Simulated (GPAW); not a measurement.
**How little is enough? Convergence of the optics of BaF2 (Frankdicksonite)**

Aim: the k-mesh of the sum at mesh points that the static response and the spectrum of BaF2 (Frankdicksonite) need.

Calculated with GPAW 26.7.0; DFT, PBE, plane-wave PAW (GPAW data sets), scalar-relativistic, RPA, optical limit.

Most raw output is cut from this account.

## (1) Set-up

It takes space group Fm-3m (No. 225, cubic). Conventional cell: a = 6.200 Å, b = 6.200 Å, c = 6.200 Å, α = 90.00°, β = 90.00°, γ = 90.00°. Nearest to Ba lie 8 F at 2.68 Å. Nearest to F lie 4 Ba at 2.68 Å. Farther neighbours and most contacts between anions are not listed.

Coordinates:

```
Ba F
1.0
     0.00000    3.10005    3.10005
     3.10005    0.00000    3.10005
     3.10005    3.10005    0.00000
Ba F
1 2
Direct
  0.00000 0.00000 0.00000
  0.75000 0.75000 0.75000
  0.25000 0.25000 0.25000
```

## (2) Ground state

First the ground state: is it a metal or has it a gap?

File gs.py:

```python
from ase import Atoms
from ase.dft.bandgap import bandgap
from gpaw import GPAW, PW, FermiDirac

atoms = Atoms(['Ba', 'F', 'F'],
              cell=[[0.000000000000, 3.100050000000, 3.100050000000],
                    [3.100050000000, 0.000000000000, 3.100050000000],
                    [3.100050000000, 3.100050000000, 0.000000000000]],
              scaled_positions=[[0.000000000000, 0.000000000000, 0.000000000000],
                                [0.750000000000, 0.750000000000, 0.750000000000],
                                [0.250000000000, 0.250000000000, 0.250000000000]],
              pbc=[True, True, True])
atoms.calc = GPAW(mode=PW(550), xc='PBE', kpts={'size': (7, 7, 7), 'gamma': True},
                  occupations=FermiDirac(0.05), maxiter=150, txt='gs.txt')
print('energy (eV)', atoms.get_potential_energy())
print('Fermi level (eV)', atoms.calc.get_fermi_level())
print('valence electrons', atoms.calc.get_number_of_electrons())
print('gap (eV)', bandgap(atoms.calc, output=None)[0])
print('direct gap (eV)', bandgap(atoms.calc, direct=True, output=None)[0])
atoms.calc.write('gs.gpw')
```

On the command line:

```sh
$ OMP_NUM_THREADS=1 python gs.py
```

The job ended after 8.7 s (1 thread of Arm Neoverse V2, shared host; peak memory 0.15 GiB).

There is a gap, 6.80 eV on this mesh (points off the mesh can give less), so no carriers' term is needed.

## (3) Bands for the response

At the fixed density, many empty bands are solved on the mesh of the response, since the spectrum sums over them.

File nscf.py:

```python
from ase.dft.bandgap import bandgap
from gpaw import GPAW, FermiDirac

calc = GPAW('gs.gpw').fixed_density(kpts={'size': (9, 9, 9), 'gamma': True}, nbands=52, convergence={'bands': 46},
                                    occupations=FermiDirac(0.001), txt='nscf.txt')
print('gap (eV)', bandgap(calc, output=None)[0])
print('direct gap (eV)', bandgap(calc, direct=True, output=None)[0])
print('top band over the Fermi level (eV)', min(calc.get_eigenvalues(kpt=k)[45] for k in range(len(calc.get_ibz_k_points()))) - calc.get_fermi_level())
calc.write('full.gpw', mode='all')
```

On the command line:

```sh
$ OMP_NUM_THREADS=1 python nscf.py
```

The job ended after 79 s (1 thread; peak memory 0.21 GiB).

## (4) Dielectric function, RPA

Local fields let the induced charge screen the field inside the cell, which as a rule lowers ε, most along directions where the density is uneven.

File df.py:

```python
from gpaw.response.df import DielectricFunction

df = DielectricFunction('full.gpw', frequencies={'type': 'nonlinear', 'domega0': 0.03, 'omega2': 8},
                        ecut=70,
                        eta=0.12,
                        nbands=46,
                        txt='df.txt')
for direction in ['x']:
    df.get_dielectric_function(xc='RPA', direction=direction, filename=f'df_{direction}.csv')
```

On the command line:

```sh
$ OMP_NUM_THREADS=1 python df.py
```

Elapsed: 12 s, on 1 thread; peak memory 0.32 GiB.

The Im ε, E ∥ x has structure finer than the step of the table below, so its rows give means over 0.25 eV, whole bins alone (the curve runs from 0 to 14.0 eV). Peaks (eV: height): 9.820: 3.82, 11.866: 2.48.

Values under the direct gap are tails of Lorentzian lines. Im ε, E ∥ x against photon energy; means over each step:

```
photon energy (eV)  Im ε, E ∥ x
              0.25       5.0e-4
              0.50      0.00100
              0.75      0.00151
              1.00      0.00203
              1.25      0.00257
              1.50      0.00313
              1.75      0.00371
              2.00      0.00432
              2.25      0.00497
              2.50      0.00566
              2.75      0.00640
              3.00      0.00721
              3.25      0.00809
              3.50      0.00906
              3.75       0.0101
              4.00       0.0114
              4.25       0.0127
              4.50       0.0143
              4.75       0.0162
              5.00       0.0183
              5.25       0.0210
              5.50       0.0243
              5.75       0.0285
              6.00       0.0341
              6.25       0.0425
              6.50       0.0574
              6.75       0.0973
              7.00        0.203
              7.25        0.356
              7.50        0.415
              7.75        0.683
              8.00        0.747
              8.25        0.971
              8.50        0.955
              8.75         1.23
              9.00         1.59
              9.25         2.08
              9.50         3.21
              9.75         3.79
             10.00         3.28
             10.25         3.14
             10.50         3.06
             10.75         2.60
             11.00         2.00
             11.25         1.67
             11.50         1.50
             11.75         2.14
             12.00         2.28
             12.25         1.74
             12.50         1.36
             12.75        0.919
             13.00        0.591
             13.25        0.379
             13.50        0.367
             13.75        0.455
```

## (5) K-mesh of the sum at mesh points

A plain sum over mesh points converges slowly, because sharp features of the joint density of states are sampled at few places.

df.py is that of step 4.

Each run of this series follows a band step on its own mesh, and only the first axis is run.

```
k-mesh of the sum at mesh points  electronic dielectric constant ε∞, mean over x, y and z (by symmetry where fewer were run)  against the last (%)  curve against the last (%)     time  memory (GiB)
                           4×4×4                                                                                       2.251                 +0.01                        14.1     29 s          0.32
                           5×5×5                                                                                       2.251                 +0.00                        10.8     33 s          0.32
                           6×6×6                                                                                       2.251                 -0.00                         7.2     48 s          0.32
                           7×7×7                                                                                       2.251                 -0.00                         4.9     56 s          0.32
                           8×8×8                                                                                       2.251                 +0.00                         3.8     76 s          0.32
                           9×9×9                                                                                       2.251                 +0.00                         3.0     90 s          0.32
                        11×11×11                                                                                       2.251                 -0.00                         1.8  2.2 min          0.32
                        13×13×13                                                                                       2.251                 +0.00                         0.0  3.3 min          0.33
```

The curve's departure is the area between Im ε of a run and of the last, over the area under the last, as far as both reach. Times are for 1 thread of Arm Neoverse V2, shared host, the bands' step included.

The Im ε has structure finer than the step of the table below, so its rows give means over 0.25 eV, whole bins alone (the curve runs from 0 to 14.0 eV). Peaks (eV: height): 4×4×4 8.087: 1.60, 10.096: 3.96, 10.519: 3.44, 11.866: 2.56; 8×8×8 9.820: 4.00, 11.944: 2.46; 13×13×13 9.820: 3.85, 11.866: 2.41.

The runs together. The Im ε by photon energy; means over each step:

```
photon energy (eV)    4×4×4    8×8×8  13×13×13
              0.25   5.0e-4   5.0e-4    5.0e-4
              0.50  0.00100  0.00100   0.00100
              0.75  0.00152  0.00151   0.00151
              1.00  0.00204  0.00203   0.00203
              1.25  0.00258  0.00257   0.00257
              1.50  0.00313  0.00313   0.00313
              1.75  0.00372  0.00371   0.00371
              2.00  0.00433  0.00432   0.00432
              2.25  0.00498  0.00497   0.00497
              2.50  0.00567  0.00566   0.00566
              2.75  0.00642  0.00640   0.00640
              3.00  0.00723  0.00721   0.00721
              3.25  0.00812  0.00809   0.00809
              3.50  0.00910  0.00906   0.00906
              3.75   0.0102   0.0101    0.0101
              4.00   0.0114   0.0114    0.0114
              4.25   0.0128   0.0127    0.0127
              4.50   0.0144   0.0143    0.0143
              4.75   0.0163   0.0162    0.0162
              5.00   0.0186   0.0183    0.0183
              5.25   0.0214   0.0210    0.0210
              5.50   0.0249   0.0243    0.0243
              5.75   0.0296   0.0285    0.0285
              6.00   0.0366   0.0341    0.0341
              6.25   0.0489   0.0426    0.0425
              6.50   0.0824   0.0577    0.0571
              6.75    0.252    0.101    0.0960
              7.00    0.254    0.179     0.213
              7.25    0.139    0.408     0.336
              7.50    0.213    0.391     0.449
              7.75    0.407    0.626     0.634
              8.00     1.18    0.838     0.792
              8.25     1.04    0.901     0.929
              8.50     1.15     1.00     0.999
              8.75     1.18     1.21      1.20
              9.00     1.51     1.59      1.58
              9.25     2.42     2.12      2.11
              9.50     2.49     3.14      3.20
              9.75     3.44     3.81      3.75
             10.00     3.82     3.37      3.38
             10.25     3.35     3.04      3.04
             10.50     3.19     3.08      3.09
             10.75     2.74     2.66      2.63
             11.00     1.85     1.96      2.02
             11.25     1.47     1.60      1.60
             11.50     1.40     1.57      1.53
             11.75     2.29     2.16      2.16
             12.00     2.17     2.33      2.31
             12.25     1.54     1.68      1.71
             12.50     1.32     1.30      1.33
             12.75    0.939    0.952     0.929
             13.00    0.630    0.570     0.592
             13.25    0.705    0.494     0.407
             13.50    0.452    0.351     0.371
             13.75    0.342    0.389     0.429
```

Even the cheapest run, 4×4×4, lies within 1 % of the last. The whole curve is within 5 % from 7×7×7 on.

## (6) Summary of results

| Quantity | Value |
| --- | --- |
| k-mesh of the sum at mesh points | 4×4×4 (2.251, 29 s) |

What this shows: Settings that hold the static response within 1 %: k-mesh of the sum at mesh points: 4×4×4. The cheapest run is off by 0.0 %. For the whole curve within 5 %: k-mesh of the sum at mesh points: 7×7×7. The other settings weren't varied here. Convergence concerns the numerics only. Excitons and phonon-assisted transitions are missing; PBE gaps are as a rule too small, which pulls the onset down and ε∞ up. Spin-orbit coupling is left out although heavy atoms are present. The sum runs over mesh points, so small or evenly spaced maxima can still be ripples of the mesh. In this version of GPAW the matrix elements of the optical limit are incomplete, which can lower ε − 1 by up to a tenth where first-row anions or d states rule, and shift it by more in d metals.

[Machine, clock and banner lines and Python warnings are left out of the logs.]

[Logs are printed without paths, hosts, clocks, repeated set-up lines and the standing remarks that a program may print on its own settings, such as how far it seeks lower states.]

[Hosts, paths, dates, database ids (printed as entryN), source tags and the programs' standing remarks are cut or masked in the printed files.]
